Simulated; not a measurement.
# Predicting a coupling of MnCuO2 (Crednerite) from a short series in isotropic strain

How does one exchange coupling of MnCuO2 (Crednerite) follow strain? One row of the series is withheld as a test of the fit.

Calculated with an electronic-structure code; PBEsol with U = 6 eV on Cu d and U = 4 eV on Mn d; plane-wave spin-polarised DFT, collinear, default PAW files, exchange couplings from one run's states.

The database entry behind the starting cell differs from later determinations by our own check (a about 1 % short, old inner coordinates), so it need not match the best structure at ambient conditions.

In doubt: couplings from runs with rigid moments are approximate, which bears on exchange couplings and what follows from them.

## 1. Starting point

The structure is monoclinic, space group C2/m (No. 12). Conventional cell: a = 5.530 Å, b = 2.884 Å, c = 5.898 Å, α = 90.00°, β = 104.60°, γ = 90.00°. Mn has 6 O at 1.79 to 2.24 Å nearest. Cu has 2 O at 2.04 Å nearest. Nearest to O lie 3 Mn at 1.79 to 2.24 Å and 1 Cu at 2.04 Å. Farther neighbours and most contacts between anions are not listed.

## 2. The reference run

File input.yaml:

```yaml
crystal:
  lattice:
    - [2.765, -1.442, 0.0]
    - [5.53, 2.884, 0.0]
    - [1.2782949251, 1.442, 5.7075486875]
  atoms:
    - { symbol: Mn, position: [0.0, 0.0, 0.0], spin: 3.0 }
    - { symbol: Mn, position: [0.0, 0.5, 0.0], spin: -3.0 }
    - { symbol: Cu, position: [0.5, 0.0, 0.5] }
    - { symbol: Cu, position: [0.5, 0.5, 0.5] }
    - { symbol: O, position: [0.416, 0.1365, 0.143] }
    - { symbol: O, position: [0.416, 0.6365, 0.143] }
    - { symbol: O, position: [0.584, 0.8635, 0.857] }
    - { symbol: O, position: [0.584, 0.3635, 0.857] }
magnetization:
  spin_polarized: true
kpoints:
  mp_grid: { grid: [10, 6, 5] }
  band_path:
    path:
      - [0.0, 0.0, 0.0]
      - [-0.5, -0.5, 0.0]
      - [0.0, 0.0, -0.5]
      - [0.0, 0.0, 0.0]
      - [0.0, -0.5, 0.0]
      - [-0.5, -1.0, -0.5]
      - [0.0, 0.0, 0.0]
    npoints: 11
hamiltonian:
  xc: pbesol
  hubbard:
    sites:
      - { species: Cu, l: d, u_eff: 6.0, starting_ns: occupation_matrices }
      - { species: Mn, l: d, u_eff: 4.0, starting_ns: occupation_matrices }
    projectors: ortho-atomic
scf:
  occupations: { method: fermi_dirac, width: 0.05 }
  lower_state_search: "off"
output:
  write_bands: true
  eigenstates:
    nscf_kmesh: { grid: [10, 6, 5] }
    top_band: c92
    exchange_couplings: { magnetic: [{ species: Mn }], moments: rigid }
checkpoint:
  read: ground.run
```

The run is started by

```console
dft run input.yaml --threads 4 --pin off --max-ram 8192MiB --backend cpu --events-out ev --progress --plain --runs-dir out
```

Numbers of over 12 decimals in the logs are rounded to 6 here.

Log:

```text
[...]
k-point 1 ↑: bands = [... 42 lower, 8.1643, 8.8959, 8.9168, 10.3678, 11.7881, 13.1167, 13.5357, 13.9537, ... 9 higher]
  k-point 2 ↑: bands = [... 42 lower, 8.2877, 8.9186, 9.0167, 10.3090, 12.4733, 12.8842, 13.6644, 13.9499, ... 9 higher]
  k-point 151 ↓: bands = [... 42 lower, 8.4475, 9.0444, 9.1900, 10.2797, 12.5383, 12.9451, 13.7170, 13.9903, ... 9 higher]
Occupation matrices written to <dir>
[key lines of the parts left out:]
SCF converged after 12 iterations
Magnetization: 0.0000 μB (46.0000 up, 46.0000 down)
Free energy (F): -23149.904675 eV
Fermi energy:    11.056195 eV
```

It took 2.3 min on 4 threads of Arm Neoverse V2, shared host; peak memory 2.8 GiB.

The state is antiferromagnetic, the couplings are taken by the formula for rigid moments, and E = −Σ J_ij e_i·e_j over ordered pairs of unit vectors. The series follows the Mn–Mn pairs at 2.88 Å that are the strongest in this run. The other runs scale the cell and the atoms with it by 1 + ε, without relaxing, and converge the same order anew.

## 3. The series

| strain ε (%) | J (meV) | mean-field temperature (K) | largest moment (μB) | cheapest rotation on the mesh | gap |
| --- | --- | --- | --- | --- | --- |
| -4 | -31.04 | 493 | 2.85 | not negative | open |
| -2 | ? | ? | ? | ? | ? |
| 0 | -19.08 | 304 | 3.04 | not negative | open |
| +2 | -14.67 | 233 | 3.12 | not negative | open |
| +4 | -11.02 | 175 | 3.21 | not negative | open |

The cheapest rotation is the lowest energy of a small turn of the moments; a negative one marks a state that is not the lowest by its couplings. Wanted: J at strain ε = -2 %.

## 4. The fit

J is a net of several terms, and no law is assured; as a first guess try a power of the distance, |J| ∝ d^(−n), a straight line of ln|J| against ln(1 + ε): ln|J| = a + b ln(1 + ε), with n = −b.

| x = ln(1 + ε) | y = ln\|J\| | x − x̄ | y − ȳ | fit |
| --- | --- | --- | --- | --- |
| -0.04082 | 3.435 | -0.0454 | 0.568 | 3.450 |
| 0 | 2.949 | -0.00455 | 0.0813 | 2.926 |
| 0.01980 | 2.686 | 0.0153 | -0.182 | 2.672 |
| 0.03922 | 2.400 | 0.0347 | -0.468 | 2.422 |

With x̄ = 0.004550 and ȳ = 2.867, least squares gives b = Σ(x − x̄)(y − ȳ)/Σ(x − x̄)² = -12.84 and a = ȳ − b x̄ = 2.926. At x = -0.02020 the line gives y = 3.185, so J = -24.2 meV.

## 5. Results

| Property | Result |
| --- | --- |
| J predicted by the fit | -24.2 meV |
| J of the withheld run | -24.5 meV |
| mean-field temperature of the withheld run | 389 K |
| largest moment of the withheld run | 2.95 μB |
| its cheapest rotation and gap | not negative, open |

The fit predicts -24.2 meV, and the withheld run gave -24.5 meV: a miss of 1.1 %. The line holds the rows used within 3 % of J. At constrained moments the reference run gives -18.9 meV for these pairs.

To bear in mind: Computed site moments are counted inside spheres whose size follows the cell. Couplings at rigid moments can miss size and sign. Atoms were strained with the cell and not relaxed. Temperatures are mean-field values for classical spins, which lie above the model's own transition. The cell is a database entry; whether it is the phase that this substance takes at low temperature was not checked, so the results belong to this structure alone. Left out of this account: 1 Monte Carlo run that failed a check (kept pairs that miss the full mean field or do not join the spins in all directions, a cold end out of equilibrium, or a doubtful anisotropy). The program's own search for lower states was off in the run that this rests on.

[Logs and program files are shortened in this print: banners, set-up blocks, solver, clock and traceback lines can be left out without a mark of their own.]

[Logs are printed without paths, hosts, clocks, repeated set-up lines and the standing remarks that a program may print on its own settings, such as how far it seeks lower states.]

[Hosts, paths, dates, database ids (printed as entryN), source tags and the programs' standing remarks are cut or masked in the printed files.]

[Where a cell is said to come from a database of computed structures, the database is the Materials Project.]
